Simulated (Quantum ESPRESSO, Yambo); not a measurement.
# CaF2 (Fluorite): G0W0 on several meshes in Yambo, part 2 of 2

Wanted: mesh dependence of G0W0 for CaF2 (Fluorite).

Quantum ESPRESSO 7.5 and Yambo 5.3.0; PBE and many-body steps on it, plane waves. Known limits of the many-body steps: not at the basis limit; coarse k mesh.

So far. Step 4 (4×4×4): The gap on the mesh goes from 7.33 eV to 10.36 eV, a correction of +3.03 eV. Step 5 (Empty states on the mesh, 2×2×2 mesh, 208 bands): On this mesh the gap is 7.332 eV.

## Step 7: 2×2×2

This step: G0W0 on PBE, plane waves, norm-conserving pseudopotentials.

Contents of gw11.in:

```
HF_and_locXC
gw0
dyson
ppa
em1d
rim_cut
RandQpts= 1000000
RandGvec= 1 RL
EXXRLvcs= 72 Ry
VXCRLvcs= 288 Ry
Chimod= "HARTREE"
% BndsRnXp
 1 | 208 |
%
NGsBlkXp= 17 Ry
% LongDrXp
 1 | 1 | 1 |
%
% GbndRnge
 1 | 208 |
%
DysSolver= "n"
ExtendOut
PPAPntXp= 27.21138 eV
% QPkrange
 3 | 3 | 11 | 14 |
 1 | 1 | 11 | 14 |
%
```

Run with:

```console
$ OMP_NUM_THREADS=1 mpirun -n 4 yambo -F gw11.in -J gw11 -C gw11 > gw11.log
```

Output:

```text
 Yambo, version 5.3.0

 [02] CORE Variables Setup
 =========================

  [... cell, symmetries and grids as in the set-up ...]

  [02.05] Energies & Occupations
  ==============================

  [X] === General ===
  [X] Electronic Temperature                        :  0.000000  0.000000 [eV K]
  [X] Bosonic    Temperature                        :  0.000000  0.000000 [eV K]
  [X] Finite Temperature mode                       : no
  [X] El. density                                   :  0.58914E+24 [cm-3]
  [X] Fermi Level                                   :  3.395697 [eV]

  [X] === Gaps and Widths ===
  [X] Conduction Band Min                           :  7.332238 [eV]
  [X] Valence Band Max                              :  0.000000 [eV]
  [X] Filled Bands                                  :  12
  [X] Empty Bands                                   :   13  208
  [X] Direct Gap                                    :  7.584991 [eV]
  [X] Direct Gap localized at k                     :  1
  [X] Indirect Gap                                  :  7.332238 [eV]
  [X] Indirect Gap between kpts                     :  3  1
  [X] Last valence band width                       :  0.829785 [eV]
  [X] 1st conduction band width                     :  2.070350 [eV]

 [03] Transferred momenta grid and indexing
 ==========================================

 IBZ Q-points                                      :  3
 BZ  Q-points                                      :   8

 K/Q-points units:
 rlu = crystal or reduced units; cc = cartesian coordinates; iku = interal k-units

 Q [1]          [rlu]:  0.000000  0.000000  0.000000
 Q [2]          [rlu]: -0.91463E-17 -0.91463E-17 -0.50000
 Q [3]          [rlu]: -0.34296E-17 -0.50000     -0.50000

 [04] Coloumb potential Random Integration (RIM)
[...]
[Hartree-Fock] El. density                        :  0.58914E+24 [cm-3]
  [Hartree-Fock] Fermi Level                        :  3.395697 [eV]

  [Hartree-Fock] === Gaps and Widths ===
  [Hartree-Fock] Conduction Band Min                :  9.402588 [eV]
  [Hartree-Fock] Valence Band Max                   : -0.829785 [eV]
  [Hartree-Fock] Filled Bands                       :  12
  [Hartree-Fock] Empty Bands                        :   13  208
  [Hartree-Fock] Direct Gap                         :  10.23237 [eV]
  [Hartree-Fock] Direct Gap localized at k          :  2
  [Hartree-Fock] Indirect Gap                       :  10.23237 [eV]
  [Hartree-Fock] Indirect Gap between kpts          :  2  2
  [Hartree-Fock] Last valence band width            :  6.545734 [eV]
  [Hartree-Fock] 1st conduction band width          :  4.702916 [eV]

 [08] Dyson equation: Newton solver
 ==================================

  [08.01] G0W0 (W PPA)
  ====================

  [  GW  ] Bands range     :    1  208
  [GW/PPA] G damping       :  0.100000 [eV]

  QP @ state[ 1 ] K range:  1  1
  QP @ state[ 1 ] b range:  11  14
  QP @ state[ 2 ] K range:  3  3
  QP @ state[ 2 ] b range:  11  14

   Sc/G bands                                       :    1  208
   Sc/G damping                                     :  0.100000 ev
   Sc bands terminator                              : no
   Sx RL components                                 :  2837

   QP @ state[ 1 ] K range                          :  1  1
   QP @ state[ 1 ] b range                          :  11  14
   QP @ state[ 2 ] K range                          :  3  3
   QP @ state[ 2 ] b range                          :  11  14
   GF energies kind                                 : Perdew, Burke & Ernzerhof(X)+Perdew, Burke & Ernzerhof(C)
   GF WF`s kind                                     : Perdew, Burke & Ernzerhof(X)+Perdew, Burke & Ernzerhof(C)
   Xs energies kind                                 : Perdew, Burke & Ernzerhof(X)+Perdew, Burke & Ernzerhof(C)
   Xs WF`s kind                                     : Perdew, Burke & Ernzerhof(X)+Perdew, Burke & Ernzerhof(C)

 [11] Game Over & Game summary
```

This step gave:

* G0W0 gap on the points computed: 10.24 eV
* starting gap on the mesh: 7.332 eV
* k of the valence top: 0, -0.5, -0.5
* k of the conduction bottom: 0, 0, 0
* least direct G0W0 gap on the computed points: 10.57 eV
* Z at the valence top: 0.8158
* Z at the conduction bottom: 0.8897

Against G0W0 in Yambo (4×4×4 mesh, 208 bands, screening to 231.3 eV, Godby-Needs plasmon pole), the gap moves by −0.121 eV.

## Step 8: Empty states on the mesh, 6×6×6 mesh, 208 bands

This step: Quantum ESPRESSO 7.5; DFT, PBE, plane waves, norm-conserving pseudopotentials.

Contents of pw.in:

```
&control
  calculation = 'nscf'
  prefix = 'x'
  outdir = 'o'
  pseudo_dir = 'pseudo'
/
&system
  ibrav = 0
  nat = 3
  ntyp = 2
  ecutwfc = 72.0
  nbnd = 208
  force_symmorphic = .true.
/
&electrons
  conv_thr = 1e-9
  electron_maxstep = 80
  diago_full_acc = .true.
  diago_thr_init = 5e-6
/
ATOMIC_SPECIES
  Ca 40.078 Ca.upf
  F 18.998 F.upf
CELL_PARAMETERS angstrom
  0.0000000000 2.7310000000 2.7310000000
  2.7310000000 0.0000000000 2.7310000000
  2.7310000000 2.7310000000 -0.0000000000
ATOMIC_POSITIONS crystal
  Ca 0.0000000000 0.0000000000 0.0000000000
  F 0.2500000000 0.2500000000 0.2500000000
  F 0.7500000000 0.7500000000 0.7500000000
K_POINTS automatic
  6 6 6 0 0 0
```

Run with:

```console
$ OMP_NUM_THREADS=1 mpirun -n 4 pw.x -nk 4 -in pw.in > pw.out
```

Output:

```text
[banner, memory and clock lines left out]
Program PWSCF v.7.5 starts

     Atomic positions and unit cell read from directory:
     o/x.save/

     Message from routine setup:
     using ibrav=0 with symmetry is DISCOURAGED, use correct ibrav instead

     G-vector sticks info

     bravais-lattice index     =            0
     lattice parameter (alat)  =       7.2985  a.u.
     unit-cell volume          =     274.9107 (a.u.)^3
     number of atoms/cell      =            3
     number of atomic types    =            2
     number of electrons       =        24.00
[...]
[... 14 further rows ...]
[...]
k = 0.1179 0.1179-0.1179 (  2806 PWs)   bands (ev):

[...]
[... 14 further rows ...]
[...]
k = 0.2357 0.2357-0.2357 (  2824 PWs)   bands (ev):

[...]
[... 14 further rows ...]
   153.8189 153.8189 155.1119 155.2749 155.2749 155.9028 155.9492 155.9492
   159.0943 159.0943 159.4850 161.5359 161.5359 161.6730 162.2830 162.2830

          k =-0.3536-0.3536 0.3536 (  2824 PWs)   bands (ev):

     [... further k-points ...]

     highest occupied, lowest unoccupied level (ev):     3.3957   10.7279

     XML data file, pseudopotentials, collected wavefunctions
```

It took 27 s on 4 MPI ranks; peak memory 0.4 GiB; 1.8 min of CPU time.

Numbers from this step:

```
gap                                                           : 7.332 eV
k of the valence top                                          : 0, -0.5, -0.5
k of the conduction bottom                                    : 0, 0, 0
least direct gap                                              : 7.585 eV
k points computed                                             : 16
lowest point of the top converged band, above the valence top : 156.4999 eV
```

On this mesh the gap is 7.332 eV.

## Step 9: Conversion and set-up

This step: Yambo 5.3.0; conversion and set-up on PBE, plane waves, norm-conserving pseudopotentials.

Run with:

```console
$ (cd o/x.save; p2y > p2y.log; mv SAVE ../..); yambo > setup.log
```

Output:

```text
 Yambo, version 5.3.0

 [02] CORE Variables Setup
 =========================

  [02.01] Unit cells
  ==================

  Cell kind             :  FCC
  Atoms in the cell     :  Ca  F
  number of Ca atoms    :  1
  number of F  atoms    :  2

  List of atomic masses
  Mass of Ca    :  40.07800
  Mass of F     :  18.99800

  List of atomic coordinates    : [cc]
  Ca1       :  0.000000  0.000000  0.000000  order 1
  F1       :  2.580421  2.580421  2.580421  order 2
  F2       :  7.741263  7.741263  7.741263  order 3

  Alat factors          :  5.160842  5.160842  5.160842 [a.u.]
[...]
Q [ 1]         [rlu]:  0.000000  0.000000  0.000000
 Q [ 2]         [rlu]:  0.65164E-17  0.65164E-17  0.16667
 Q [ 3]         [rlu]:  0.13033E-16  0.13033E-16  0.33333
[...]
Q [ 8]         [rlu]: -0.91463E-17  0.16667     -0.33333
 Q [ 9]         [rlu]: -0.13033E-16  0.16667     -0.16667
 Q [10]         [rlu]:  0.22864E-17  0.33333      0.33333
     [... 4 further rows ...]
 Q [15]         [rlu]:  0.166667  0.333333 -0.333333
 Q [16]         [rlu]:  0.166667 -0.500000 -0.333333

  [03.01] X indexes
  =================

   [03.01.01] Sigma indexes
   ========================

 [06] Game Over & Game summary
```

## Step 10: 6×6×6

This step: G0W0 on PBE, plane waves, norm-conserving pseudopotentials.

gw12.in, as its differences from gw11.in of step 7:

```diff
@@ -25,3 +25,3 @@
 % QPkrange
- 3 | 3 | 11 | 14 |
+ 13 | 13 | 11 | 14 |
  1 | 1 | 11 | 14 |
```

Run with:

```console
$ OMP_NUM_THREADS=1 mpirun -n 4 yambo -F gw12.in -J gw12 -C gw12 > gw12.log
```

Output:

```text
 Yambo, version 5.3.0

 [02] CORE Variables Setup
 =========================

  [... cell, symmetries and grids as in the set-up ...]

  [02.05] Energies & Occupations
  ==============================

  [X] === General ===
  [X] Electronic Temperature                        :  0.000000  0.000000 [eV K]
  [X] Bosonic    Temperature                        :  0.000000  0.000000 [eV K]
  [X] Finite Temperature mode                       : no
  [X] El. density                                   :  0.58914E+24 [cm-3]
[...]
QP @ state[ 1 ] b range                          :  11  14
   QP @ state[ 2 ] K range                          :  13  13
   QP @ state[ 2 ] b range                          :  11  14
   GF energies kind                                 : Perdew, Burke & Ernzerhof(X)+Perdew, Burke & Ernzerhof(C)
   GF WF`s kind                                     : Perdew, Burke & Ernzerhof(X)+Perdew, Burke & Ernzerhof(C)
   Xs energies kind                                 : Perdew, Burke & Ernzerhof(X)+Perdew, Burke & Ernzerhof(C)
   Xs WF`s kind                                     : Perdew, Burke & Ernzerhof(X)+Perdew, Burke & Ernzerhof(C)

 [11] Game Over & Game summary
```

Numbers from this step:

```
G0W0 gap on the points computed              : 10.38 eV
starting gap on the mesh                     : 7.332 eV
k of the valence top                         : 0, -0.5, -0.5
k of the conduction bottom                   : 0, 0, 0
least direct G0W0 gap on the computed points : 10.70 eV
```

Against G0W0 in Yambo (4×4×4 mesh, 208 bands, screening to 231.3 eV, Godby-Needs plasmon pole), the gap moves by +0.016 eV.

## Step 11: The runs together

| run | mesh | bands | screening cutoff (eV) | DFT gap (eV) | gap on the mesh (eV) | direct (eV) |
| --- | --- | --- | --- | --- | --- | --- |
| 4×4×4 | 4×4×4 | 208 | 231.3 | 7.332 | 10.362 | 10.681 |
| 2×2×2 | 2×2×2 | 208 | 231.3 | 7.332 | 10.241 | 10.569 |
| 6×6×6 | 6×6×6 | 208 | 231.3 | 7.332 | 10.378 | 10.697 |

## Step 12: Summary of results

| Quantity | Value |
| --- | --- |
| 4×4×4 | 10.362 eV |
| 2×2×2 | 10.241 eV |
| 6×6×6 | 10.378 eV |
| known limits | not at the basis limit; coarse k mesh |

2×2×2: −0.121 eV against 4×4×4. 6×6×6: +0.016 eV against 4×4×4. Bands and cutoff are finite, so the gap is not at the basis limit. The miss can reach some tenths of an eV and take either sign; the mesh is an error of its own. In the G0W0 runs levels were corrected at 2 k points alone, so a gap called «on the mesh» is the least over those, and an edge elsewhere would be missed. The 4×4×4 mesh is coarse for this cell, which bears on the long-range parts of exchange and screening.

[Paths, hosts, dates, memory and timing lines, banners, echoed tables and standing remarks are left out of the program output.]

[Logs are printed without paths, hosts, clocks, repeated set-up lines and the standing remarks that a program may print on its own settings, such as how far it seeks lower states.]

[Runs of the session that timed out or met a known fault of the program may be left out.]

[Hosts, paths, dates, database ids (printed as entryN), source tags and the programs' standing remarks are cut or masked in the printed files.]
